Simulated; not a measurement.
**V_P in BP (F-43m), charge +3**

Aim: the structure, spin and electronic states of V_P in BP (F-43m) with charge +3. The model is a cell of 54 host atoms with 1 P taken out.

Main program and level: unnamed code; plane-wave PAW DFT, r2SCAN; relaxation and single points of a defect supercell at fixed charge in a uniform background.

### Step 1. Set-up

The cell holds 53 atoms: 27 B and 26 P. Cell: a = 9.767 Å, b = 9.767 Å, c = 9.767 Å, α = 60.0°, β = 60.0°, γ = 60.0°. It derives from BP (space group F-43m). Nearest the centre at fractional (0.250, 0.583, 0.583): B34 at 1.99 Å, B16 at 1.99 Å, B28 at 1.99 Å, B32 at 1.99 Å, P15 at 3.26 Å, P11 at 3.26 Å, P27 at 3.26 Å, P21 at 3.26 Å. The cell carries charge +3.

Screening for the image-charge correction: ε∞ = 9.31, ε0 = 9.42, computed on the host (DFPT, PBEsol, on the r2SCAN cell), and a cell off the functional's own equilibrium shifts the ionic part.

The relaxed host is scaled by +1.5 % along all axes; the dielectric constants are those of the unstrained host.

The cell's shortest repeat is 9.8 Å.

The total moment is held at 2 μB.

### Step 2. Geometry, r2SCAN

Each atom starts 0.05 Å or so off its site in a random direction: a symmetric start keeps its symmetry, and would miss off-centre moves and Jahn–Teller distortions. Forces are taken on a 2×2×2 shifted mesh. The cell holds 3 electrons fewer than the neutral one, with a uniform background that keeps it neutral on the whole. The moment is locked at 2 μB to get this spin state; other moments, where tried, are runs of their own.

File qp3_M2.relax/input.yaml:

```yaml
crystal:
  lattice:
    - [0.0, 6.90662457, 6.90662457]
    - [6.90662457, 0.0, 6.90662457]
    - [6.90662457, 6.90662457, 0.0]
  atoms:
    - { symbol: B, position: [0.0, 0.0, 0.0] }
    - { symbol: P, position: [0.25, 0.25, 0.25] }
    - { symbol: B, position: [0.0, 0.0, 0.33333333] }
    - { symbol: P, position: [0.25, 0.25, 0.58333333] }
    - { symbol: B, position: [0.0, 0.0, 0.66666667] }
    - { symbol: P, position: [0.25, 0.25, 0.91666667] }
    - { symbol: B, position: [0.0, 0.33333333, 0.0] }
    - { symbol: P, position: [0.25, 0.58333333, 0.25] }
    - { symbol: B, position: [0.0, 0.33333333, 0.33333333] }
    - { symbol: B, position: [0.0, 0.33333333, 0.66666667] }
    - { symbol: P, position: [0.25, 0.58333333, 0.91666667] }
    - { symbol: B, position: [0.0, 0.66666667, 0.0] }
    - { symbol: P, position: [0.25, 0.91666667, 0.25] }
    - { symbol: B, position: [0.0, 0.66666667, 0.33333333] }
    - { symbol: P, position: [0.25, 0.91666667, 0.58333333] }
    - { symbol: B, position: [0.0, 0.66666667, 0.66666667] }
    - { symbol: P, position: [0.25, 0.91666667, 0.91666667] }
    - { symbol: B, position: [0.33333333, 0.0, 0.0] }
    - { symbol: P, position: [0.58333333, 0.25, 0.25] }
    - { symbol: B, position: [0.33333333, 0.0, 0.33333333] }
    - { symbol: P, position: [0.58333333, 0.25, 0.58333333] }
    - { symbol: B, position: [0.33333333, 0.0, 0.66666667] }
    - { symbol: P, position: [0.58333333, 0.25, 0.91666667] }
    - { symbol: B, position: [0.33333333, 0.33333333, 0.0] }
    - { symbol: P, position: [0.58333333, 0.58333333, 0.25] }
    - { symbol: B, position: [0.33333333, 0.33333333, 0.33333333] }
    - { symbol: P, position: [0.58333333, 0.58333333, 0.58333333] }
    - { symbol: B, position: [0.33333333, 0.33333333, 0.66666667] }
    - { symbol: P, position: [0.58333333, 0.58333333, 0.91666667] }
    - { symbol: B, position: [0.33333333, 0.66666667, 0.0] }
    - { symbol: P, position: [0.58333333, 0.91666667, 0.25] }
    - { symbol: B, position: [0.33333333, 0.66666667, 0.33333333] }
    - { symbol: P, position: [0.58333333, 0.91666667, 0.58333333] }
    - { symbol: B, position: [0.33333333, 0.66666667, 0.66666667] }
    - { symbol: P, position: [0.58333333, 0.91666667, 0.91666667] }
    - { symbol: B, position: [0.66666667, 0.0, 0.0] }
    - { symbol: P, position: [0.91666667, 0.25, 0.25] }
    - { symbol: B, position: [0.66666667, 0.0, 0.33333333] }
    - { symbol: P, position: [0.91666667, 0.25, 0.58333333] }
    - { symbol: B, position: [0.66666667, 0.0, 0.66666667] }
    - { symbol: P, position: [0.91666667, 0.25, 0.91666667] }
    - { symbol: B, position: [0.66666667, 0.33333333, 0.0] }
    - { symbol: P, position: [0.91666667, 0.58333333, 0.25] }
    - { symbol: B, position: [0.66666667, 0.33333333, 0.33333333] }
    - { symbol: P, position: [0.91666667, 0.58333333, 0.58333333] }
    - { symbol: B, position: [0.66666667, 0.33333333, 0.66666667] }
    - { symbol: P, position: [0.91666667, 0.58333333, 0.91666667] }
    - { symbol: B, position: [0.66666667, 0.66666667, 0.0] }
    - { symbol: P, position: [0.91666667, 0.91666667, 0.25] }
    - { symbol: B, position: [0.66666667, 0.66666667, 0.33333333] }
    - { symbol: P, position: [0.91666667, 0.91666667, 0.58333333] }
    - { symbol: B, position: [0.66666667, 0.66666667, 0.66666667] }
    - { symbol: P, position: [0.91666667, 0.91666667, 0.91666667] }
  host:
    repeats: [3, 3, 3]
    atoms:
      - { symbol: B, position: [0.0, 0.0, 0.0] }
      - { symbol: P, position: [0.75, 0.75, 0.75] }
total_charge: 3
basis:
  ecutwfc: 500
  xc_grid: 2
hamiltonian:
  xc: r2scan
  pseudopotentials: { kind: paw, paw: { folder: soft_1 } }
kpoints:
  mp_grid: { grid: [2, 2, 2], shift: [0.5, 0.5, 0.5] }
magnetization:
  spin_polarized: true
  initial_magnetization: 2
  spin_locking: { lock_magnetization: hard }
scf:
  occupations: { method: fixed }
  max_iter: 60
output:
  forces: true
  charged_corrections:
    epsilon: 9.31
    static_epsilon: 9.42
    defect_position: [0.25, 0.583333, 0.583333]
relax:
  f_tol: 0.02
  max_steps: 80
  random_displacement: { amplitude: 0.05, seed: 4839 }
checkpoint:
  write: "../qp3_M2.relax.run"
  compress: false
  write_wavefunctions: true
  write_every: 100000
```

Started as:

```bash
$ dft run input.yaml --threads 4 --pin off --max-ram 7536MiB --backend cpu --events-out ev --progress --plain --runs-dir out
```

Numbers of over 12 decimals in the logs are rounded to 6 here.

Output:

```text
[... repeated set-up lines and file paths are left out, and long positions are rounded to six places ...]
Warning: This run holds its total moment fixed (magnetization.spin_locking.lock_magnetization: hard) and mixes its density by anderson or broyden (scf.mixing.algorithm, typed or taken by auto). [...]
Engine: dft, x86_64-unknown-linux-gnu
Pseudopotentials: kind: paw
Pseudopotential: B, paw, valence charge 3, recommended cutoff 500 eV (meta_gga), soft_1/B.paw
Pseudopotential: P, paw, valence charge 5, recommended cutoff 500 eV (meta_gga), soft_1/P.paw
Functional definition: r2SCAN
  parameter k0 = 0.174
  parameter k1 = 0.065
  parameter a1 = 4.9479
  exchange = r2scan_x(k0 = k0, k1 = k1, a1 = a1)
  correlation = r2scan_c
Crystal: 53 atoms, lattice volume = 658.912 Å³
Basis set: ecut = 500 eV, 16625 PW (Γ), exchange–correlation on 144×144×144 points (8 copies of the dense FFT grid, shifted against one another)
Bands: 158, of which v1, the nominal top of the filled ones, is band 104 counted from 1 (103 counted from 0)
Symmetry: 1 space group operations
k-points: 4 of 8 (time reversal used)
Non-local potential: B, projectors of the file, l = 0: 2, l = 1: 2, l = 2: 1
Non-local potential: P, projectors of the file, l = 0: 2, l = 1: 2, l = 2: 1
PAW form: soft (Blöchl's): semilocal exchange-correlation on the pseudo side does not see the compensation charge
PAW frozen core: B, regenerated for the run's functional (the file was generated under x = pbe(κ = 0.804, μ = 0.219515), c = pbe(β = 0.066725))
PAW frozen core: P, regenerated for the run's functional (the file was generated under x = pbe(κ = 0.804, μ = 0.219515), c = pbe(β = 0.066725))
PAW one-centre angular grid: B, 302 points (default); XC on 223 of its mesh's 2233 points in the sphere
PAW one-centre angular grid: P, 302 points (default); XC on 160 Gauss nodes
Initial density: superposition of atomic densities (chi_scale 0.1, normalization cell)
Starting moments: Σ|m| = 2 μB on 53 of 53 sites
Initial wavefunctions: pseudopotential atomic-orbital guess
Functional: x = r2scan, c = r2scan; τ floored in thin density (d = 2e-4 eV/Å³)
SCF iter   1: F=—  HF=-24015.756476 eV  |F-HF|=—  |Δ(HF+E_count)|=         —  Δρ=3.92e-2 (↑3.92e-2 ↓3.87e-2)  dr2=4.59e1  dr2_τ=1.09e0  dr2_m=2.06e-2  M=2.000 μB ∫|m|=2.001 μB  β_m=1.20  ethr=3.10e-3  ⟨swp⟩=5.0  Hψ=4660  notcnv=0  defer=392
preconditioner: auto → Resta (q_TF=auto, 2.251 Å⁻¹)  ε∞=4.5  [insulator: Δε(μ)=0.133 eV  Ē_g=11.178 eV  n_scr=136 (ndim 8)  ℏωp=20.9 eV  f_vac=0.000  ε∞_Penn≈4.5]
spin=Collinear: Resta preconditioning applied to the charge; magnetization (m = ρ↑ − ρ↓) channel mixes plain (no charge-response kernel on spin).
SCF iter   2: F=—  HF=-24009.648313 eV  |F-HF|=—  |Δ(HF+E_count)|=    6.11e0  Δρ=2.72e-2 (↑2.72e-2 ↓2.70e-2)  dr2=2.04e1  dr2_τ=4.08e-2  dr2_m=6.72e-4  M=2.000 μB ∫|m|=2.064 μB  β_m=1.20  ethr=3.10e-3  ⟨swp⟩=2.5  Hψ=1939  notcnv=0  defer=414  κ⁻¹=1.0e0(r=1)
SCF iter   3: F=—  HF=-24007.103726 eV  |F-HF|=—  |Δ(HF+E_count)|=    2.54e0  Δρ=9.72e-3 (↑9.69e-3 ↓9.72e-3)  dr2=2.58e0  dr2_τ=8.07e-3  dr2_m=8.06e-3  M=2.000 μB ∫|m|=2.099 μB  β_m=1.20  ethr=3.10e-3  ⟨swp⟩=2.5  Hψ=1739  notcnv=0  defer=412  κ⁻¹=5.3e-2(r=2)
SCF iter   4: F=—  HF=-24007.045309 eV  |F-HF|=—  |Δ(HF+E_count)|=   5.84e-2  Δρ=5.72e-3 (↑5.72e-3 ↓5.68e-3)  dr2=9.83e-1  dr2_τ=2.88e-3  dr2_m=2.69e-4  M=2.000 μB ∫|m|=2.066 μB  β_m=1.20  ethr=1.24e-3  ⟨swp⟩=2.1  Hψ=1319  notcnv=0  defer=412  κ⁻¹=1.6e-2(r=3)
SCF iter   5: F=—  HF=-24007.011976 eV  |F-HF|=—  |Δ(HF+E_count)|=   3.33e-2  Δρ=1.57e-3 (↑1.49e-3 ↓1.57e-3)  dr2=7.24e-2  dr2_τ=3.01e-4  dr2_m=6.06e-4  M=2.000 μB ∫|m|=2.072 μB  β_m=1.20  ethr=4.73e-4  ⟨swp⟩=3.0  Hψ=1579  notcnv=0  defer=416  κ⁻¹=7.4e-4(r=4)
SCF iter   6: F=—  HF=-24007.021669 eV  |F-HF|=—  |Δ(HF+E_count)|=   9.69e-3  Δρ=8.69e-4 (↑8.50e-4 ↓8.69e-4)  dr2=1.95e-2  dr2_τ=8.16e-5  dr2_m=6.00e-5  M=2.000 μB ∫|m|=2.055 μB  β_m=1.20  ethr=3.48e-5  ⟨swp⟩=2.5  Hψ=1553  notcnv=0  defer=416  κ⁻¹=3.7e-4(r=5)
SCF iter   7: F=—  HF=-24007.026374 eV  |F-HF|=—  |Δ(HF+E_count)|=   4.71e-3  Δρ=3.85e-4 (↑3.65e-4 ↓3.85e-4)  dr2=2.15e-3  dr2_τ=4.72e-5  dr2_m=3.47e-5  M=2.000 μB ∫|m|=2.055 μB  β_m=1.20  ethr=9.38e-6  ⟨swp⟩=2.5  Hψ=1752  notcnv=0  defer=416  κ⁻¹=3.6e-5(r=6)
SCF iter   8: F=—  HF=-24007.027141 eV  |F-HF|=—  |Δ(HF+E_count)|=   7.66e-4  Δρ=2.05e-4 (↑2.05e-4 ↓1.96e-4)  dr2=6.96e-4  dr2_τ=1.01e-5  dr2_m=4.19e-6  M=2.000 μB ∫|m|=2.056 μB  β_m=1.20  ethr=1.03e-6  ⟨swp⟩=2.2  Hψ=1819  notcnv=0  defer=416  κ⁻¹=1.2e-5(r=7)
SCF iter   9: F=—  HF=-24007.027488 eV  |F-HF|=—  |Δ(HF+E_count)|=   3.48e-4  Δρ=4.67e-5 (↑4.67e-5 ↓3.49e-5)  dr2=3.61e-5  dr2_τ=3.13e-7  dr2_m=2.25e-6  M=2.000 μB ∫|m|=2.055 μB  β_m=1.20  ethr=3.35e-7  ⟨swp⟩=2.4  Hψ=1633  notcnv=0  defer=416  κ⁻¹=2.0e-6(r=8)
SCF iter  10: F=—  HF=-24007.027515 eV  |F-HF|=—  |Δ(HF+E_count)|=   2.65e-5  Δρ=2.00e-5 (↑2.00e-5 ↓1.86e-5)  dr2=9.37e-6  dr2_τ=1.08e-7  dr2_m=1.24e-7  M=2.000 μB ∫|m|=2.055 μB  β_m=1.20  ethr=4.81e-9  ⟨swp⟩=5.8  Hψ=3969  notcnv=0  κ⁻¹=3.2e-7(r=8)
SCF iter  11: F=—  HF=-24007.027515 eV  |F-HF|=—  |Δ(HF+E_count)|=   1.25e-7  Δρ=1.01e-5 (↑9.35e-6 ↓1.01e-5)  dr2=2.13e-6  dr2_τ=3.96e-8  dr2_m=5.64e-8  M=2.000 μB ∫|m|=2.055 μB  β_m=1.20  ethr=4.51e-9  ⟨swp⟩=4.0  Hψ=3201  notcnv=0  κ⁻¹=9.8e-7(r=8)
SCF iter  12: F=-24007.027515 eV  HF=-24007.027515 eV  |F-HF|=1.20e-7  |Δ(HF+E_count)|=   2.38e-7  Δρ=5.04e-6 (↑4.24e-6 ↓5.04e-6)  dr2=5.36e-7  dr2_τ=6.60e-9  dr2_m=1.24e-8  M=2.000 μB ∫|m|=2.055 μB  ethr=1.02e-9  ⟨swp⟩=3.9  Hψ=2716  notcnv=0
SCF 1 converged in 12 iterations: F = -24007.027515 eV  dr2 = 5.36e-7
  greatest PAW one-centre occupation: 0.763 electrons in one spin orbital (limit 2), on the P atom at site 34 (counted from 0), in its partial waves of l = 0
relax step   1: F+E_penalty+E_count = -24007.02751518 eV  Δ(F+E_penalty+E_count) = +0.000e0 eV  max|allowed force component| = 1.730e0 eV/Å  Δτ_max = 0.0000 Å  (12 SCF iters, dr2 threshold 1.00e-5 eV, accepted)
[... the SCF cycles and remarks between the steps are left out from here to the last step ...]
relax step   2: F+E_penalty+E_count = -24009.16824623 eV  Δ(F+E_penalty+E_count) = -2.141e0 eV  max|allowed force component| = 1.132e0 eV/Å  Δτ_max = 0.1950 Å  (9 SCF iters, dr2 threshold 1.00e-4 eV, accepted)
relax step   3: F+E_penalty+E_count = -24009.80794214 eV  Δ(F+E_penalty+E_count) = -6.397e-1 eV  max|allowed force component| = 4.978e-1 eV/Å  Δτ_max = 0.1950 Å  (13 SCF iters, dr2 threshold 8.01e-5 eV, accepted)
[...]
SCF iter   4: F=—  HF=-24009.875868 eV  |F-HF|=—  |Δ(HF+E_count)|=   4.62e-6  Δρ=2.05e-5 (↑1.82e-5 ↓2.05e-5)  dr2=7.97e-6  dr2_τ=4.81e-8  dr2_m=3.13e-7  M=2.000 μB ∫|m|=2.148 μB  β_m=1.20  ethr=6.45e-8  ⟨swp⟩=2.0  Hψ=1492  notcnv=0  defer=415  κ⁻¹=1.2e-2(r=3)
SCF iter   5: F=—  HF=-24009.875691 eV  |F-HF|=—  |Δ(HF+E_count)|=   1.77e-4  Δρ=9.93e-6 (↑9.93e-6 ↓9.50e-6)  dr2=1.98e-6  dr2_τ=6.06e-9  dr2_m=3.11e-8  M=2.000 μB ∫|m|=2.148 μB  β_m=1.20  ethr=3.83e-9  ⟨swp⟩=2.5  Hψ=1709  notcnv=0  defer=415  κ⁻¹=1.2e-3(r=4)
SCF iter   6: F=—  HF=-24009.875691 eV  |F-HF|=—  |Δ(HF+E_count)|=   5.99e-7  Δρ=5.47e-6 (↑5.47e-6 ↓5.42e-6)  dr2=6.53e-7  dr2_τ=2.55e-9  dr2_m=8.36e-9  M=2.000 μB ∫|m|=2.148 μB  β_m=1.20  ethr=9.50e-10  ⟨swp⟩=2.0  Hψ=1454  notcnv=0  defer=415  κ⁻¹=6.6e-4(r=5)
SCF iter   7: F=—  HF=-24009.875692 eV  |F-HF|=—  |Δ(HF+E_count)|=   2.39e-7  Δρ=2.04e-6 (↑2.04e-6 ↓1.96e-6)  dr2=1.04e-7  dr2_τ=7.02e-10  dr2_m=5.16e-9  M=2.000 μB ∫|m|=2.148 μB  β_m=1.20  ethr=3.14e-10  ⟨swp⟩=2.1  Hψ=1509  notcnv=0  defer=415  κ⁻¹=5.6e-5(r=6)
SCF iter   8: F=—  HF=-24009.875692 eV  |F-HF|=—  |Δ(HF+E_count)|=   5.82e-8  Δρ=1.02e-6 (↑9.25e-7 ↓1.02e-6)  dr2=2.74e-8  dr2_τ=8.51e-11  dr2_m=9.84e-10  M=2.000 μB ∫|m|=2.148 μB  β_m=1.20  ethr=4.81e-11  ⟨swp⟩=4.5  Hψ=3456  notcnv=0  κ⁻¹=2.0e-5(r=7)
SCF iter   9: F=-24009.875692 eV  HF=-24009.875692 eV  |F-HF|=1.61e-9  |Δ(HF+E_count)|=   1.84e-8  Δρ=3.95e-7 (↑3.73e-7 ↓3.95e-7)  dr2=3.62e-9  dr2_τ=2.67e-11  dr2_m=1.82e-10  M=2.000 μB ∫|m|=2.148 μB  ethr=1.32e-11  ⟨swp⟩=4.0  Hψ=3113  notcnv=0
SCF 7 converged in 9 iterations: F = -24009.875692 eV  dr2 = 3.62e-9
relax step   7: F+E_penalty+E_count = -24009.87569170 eV  Δ(F+E_penalty+E_count) = -3.580e-3 eV  max|allowed force component| = 1.107e-2 eV/Å  Δτ_max = 0.0081 Å  (9 SCF iters, accepted)
NSCF: frozen V_eff on 4 k-points
the band table was solved once a step of the walk had ended and its energy, with any forces and stress, was formed, with the checks that follow a solve (8139 applications of the Hamiltonian). They found nothing against the state; [...]
iter 1 solved again at ethr=1.74e-12 eV; its pass at ethr=3.10e-3 eV (dr2=3.62e-9 eV) is discarded
SCF iter   1: F=—  HF=-24009.875692 eV  |F-HF|=—  |Δ(HF+E_count)|=         —  Δρ=3.95e-7 (↑3.73e-7 ↓3.95e-7)  dr2=3.62e-9  dr2_τ=2.68e-11  dr2_m=1.83e-10  M=2.000 μB ∫|m|=2.148 μB  β_m=1.20  ethr=1.74e-12  ⟨swp⟩=2.0  Hψ=4341  notcnv=0
SCF iter   2: F=-24009.875692 eV  HF=-24009.875692 eV  |F-HF|=8.48e-10  |Δ(HF+E_count)|=   1.68e-9  Δρ=2.70e-7 (↑2.70e-7 ↓2.64e-7)  dr2=2.01e-9  dr2_τ=8.26e-12  dr2_m=3.12e-11  M=2.000 μB ∫|m|=2.148 μB  ethr=1.74e-12  ⟨swp⟩=2.5  Hψ=2132  notcnv=0
SCF 8 converged in 2 iterations: F = -24009.875692 eV  dr2 = 2.01e-9
NSCF: frozen V_eff on 4 k-points
the band table was solved once a step of the walk had ended and its energy, with any forces and stress, was formed, with the checks that follow a solve (4891 applications of the Hamiltonian). They found nothing against the state; [...]
SCF converged after 2 iterations
Stability not checked: this state was not tested for a lower state beside it, because the mixer in use, unlike msr1, does not test its closes by its own steps (another_mixer; see scf.mixing.algorithm and scf.lower_state_search)
Magnetization: 2.0000 μB (105.0000 up, 103.0000 down)
Absolute magnetization: 2.1511 μB (∫|ρ↑−ρ↓|, with the PAW one-centre terms)
Spin contamination: 0.0216 ħ² per cell (⟨S²⟩ above its minimum at these occupations)
Per-site moments (μB) at R_I (Å): [(0.015426, 0.816603), (0.00699508, 0.819537), (0.014816, 0.814227), [... 50 left out ...]
Free energy (F): -24009.875692 eV
Harris-Foulkes:  -24009.875692 eV  (|F-HF|=8.48e-10)
Internal energy: -24009.875692 eV  (E = F + TS)
E sigma→0 (E₀):  -24009.875692 eV
Fermi energy:    7.880113 (↑ 7.905296, ↓ 7.854930) eV
--- Per-component energies (eV) ---
  E_band       = 322.779529
  E_kinetic    = 3067.586848
  E_local      = -2026.144812  (includes V_loc(G=0)·N_el)
  E_nonlocal   = 1011.553320
  E_hartree    = 601.490658
  E_xc         = -2614.842821
  E_vxc        = -2796.495611  (∫ρ·V_xc dr)
  E_paw        = -16860.918969  (= ΣΔE_a)
  E_vpaw       = -263.845716  (= ΣTr[D̂ρ^β])
  E_aug_tail   = 0.000003  (compensation charges beyond the density's cutoff)
  E_vtau       = 127.144022  (kinetic-family band-sum trace: ∫τ·v_τ [+ j·A + Jᵃ·Aᵃ] dr)
  E_ewald      = -7185.740080
  E_core_change = -2.859838  (= ΣΔE_core)
  E_smearing   = -0.000000  (= −TS)
  E_closure    = 0.000000  (closes the sum)
  E_deformation_potential = 45.502780  (in the stress; not in F)
  Σ components = -24009.875692   (vs F -24009.875692, Δ=0.00e0)
--- Forces (eV/Å), atoms counted from 1 ---
  atom   1  B      0.00545258     0.00052939    -0.00715718
  atom   2  P     -0.00384968    -0.00161714     0.00784547
  [... 1 atom left out ...]
  atom   4  P     -0.00078229    -0.00215664    -0.00067001
  [... 3 atoms left out ...]
  atom   8  P      0.00192328     0.00104121     0.00941815
  [... 4 atoms left out ...]
  atom  13  P      0.00063550     0.00203152    -0.00112740
  [... 1 atom left out ...]
  atom  15  P      0.00112913    -0.00190196     0.00287895
  atom  16  B      0.00159998    -0.00309268     0.00137956
  [... 4 atoms left out ...]
  atom  21  P      0.00048745     0.00158763     0.00060304
  [... 3 atoms left out ...]
  atom  25  P      0.00197093    -0.00000812    -0.00037240
  [... 2 atoms left out ...]
  atom  28  B     -0.00274385     0.00100674     0.00245320
  [... 3 atoms left out ...]
  atom  32  B     -0.00207107    -0.00181325    -0.00083568
  [... 1 atom left out ...]
  atom  34  B      0.00277217     0.00101069    -0.00497507
  [... 19 atoms left out ...]
  max |Σ_I F_I| component: 4.59e-3 eV/Å
--- Charged-cell corrections in eV (Makov–Payne, q = +3.000 e, ε = 9.420) ---
  F (periodic)     = -24009.875692  (uncorrected; the corrections below are reported, never added to it)
  E_corr1          = +2.283199  (monopole, q²α_M/2εL)
  F Makov-Payne    = -24007.592492  (F + E_corr1; no measured alignment; for a localised charge, not one spread in a band: unchecked)
  no potential alignment in this run, which stands beside a crystal: run the host's input off dft write-host-input, and read the two finished runs by dft place-levels (neither reads a slab, a wire or a sheet, whose cell leaves a vacuum)
--- Band table (eV; the first three rows and the last of 8) ---
  k-point 0 ↑: bands = ["-7.4231", "-6.4598", "-5.8914", "-5.8913", [... 150 left out ...] "14.4094", "14.4448", "14.8192", "14.8241"]
  k-point 1 ↑: bands = ["-7.1019", "-6.7738", "-6.4327", "-6.1853", [... 150 left out ...] "14.4278", "14.5447", "14.6140", "14.6789"]
  [... further k-points left out ...]
--- Relaxed structure (7 steps of the walk, 6 accepted, 0 SCFs on fresh bases) ---
  F+E_penalty+E_count = -24009.87569170 eV   max|allowed force component| = 1.107e-2 eV/Å
  atoms:
    - { symbol: B, position: [0.000522, -0.000819, -0.000424] }
    - { symbol: P, position: [0.250658, 0.249315, 0.250685] }
    [... 1 atom left out ...]
    - { symbol: P, position: [0.249194, 0.250201, 0.582241] }
    [... 3 atoms left out ...]
    - { symbol: P, position: [0.249057, 0.581061, 0.251348] }
    [... 4 atoms left out ...]
    - { symbol: P, position: [0.249292, 0.918607, 0.250938] }
    [... 1 atom left out ...]
    - { symbol: P, position: [0.249270, 0.917953, 0.582321] }
    - { symbol: B, position: [-0.042799, 0.680403, 0.681441] }
    [... 4 atoms left out ...]
    - { symbol: P, position: [0.586541, 0.250146, 0.582206] }
    [... 3 atoms left out ...]
    - { symbol: P, position: [0.586602, 0.581279, 0.250964] }
    [... 2 atoms left out ...]
    - { symbol: B, position: [0.348419, 0.289133, 0.681460] }
    [... 3 atoms left out ...]
    - { symbol: B, position: [0.348471, 0.680468, 0.290024] }
    [... 1 atom left out ...]
    - { symbol: B, position: [0.347648, 0.679613, 0.680544] }
    [... 19 atoms left out ...]
```

Wall time 5.6 min (4 threads of Intel Xeon Platinum 8375C at 2.90GHz (Ice Lake), shared host); peak memory 3.6 GiB; 21 min of CPU time.

Relaxation path:

```tsv
step	energy less that of the first step (eV)	largest force component (eV/Å)
1	0.0000	1.7297
2	-2.1407	1.1322
3	-2.7804	0.4978
4	-2.8424	0.1005
5	-2.8446	0.0902
6	-2.8425	0.1044
7	-2.8482	0.0111
```

Relaxation step 6 was tried and not accepted.

The atoms that moved most (Å, from the sites as typed, ahead of the random displacement, the mean shift of all atoms taken out):

```tsv
atom	dx	dy	dz	length
B28	-0.199	0.201	-0.201	0.347
B32	-0.200	-0.200	0.200	0.347
B16	0.201	-0.199	-0.200	0.346
B34	0.189	0.189	0.189	0.328
P6	0.024	0.009	-0.005	0.026
P47	0.009	0.024	-0.004	0.026
P13	0.024	-0.004	0.009	0.026
P25	-0.004	0.024	0.009	0.026
```

The largest force component ends at 0.0111 eV/Å, within the tolerance of 0.02 eV/Å. The energy fell by 2.85 eV, counted from the randomly displaced start.

Neighbours of the ideal centre at the end:

```tsv
atom	distance (Å)
B34	2.322
B16	2.335
B32	2.339
B28	2.346
P45	3.256
P51	3.258
P8	3.258
P15	3.260
P13	3.261
P4	3.263
P47	3.263
P11	3.265
P27	3.267
P25	3.267
P6	3.270
P21	3.271
```

[end of part 1 of 2]

[Logs are printed without paths, hosts, clocks, repeated set-up lines and the standing remarks that a program may print on its own settings, such as how far it seeks lower states.]

[Hosts, paths, dates, database ids (printed as entryN), source tags and the programs' standing remarks are cut or masked in the printed files.]

[A defect's name tells the site on which it was built; relaxed atoms can leave that site.]

[For some hosts the program warned that the k-mesh of the response run may be too coarse for force constants and the static dielectric constant; such warnings are not shown here.]
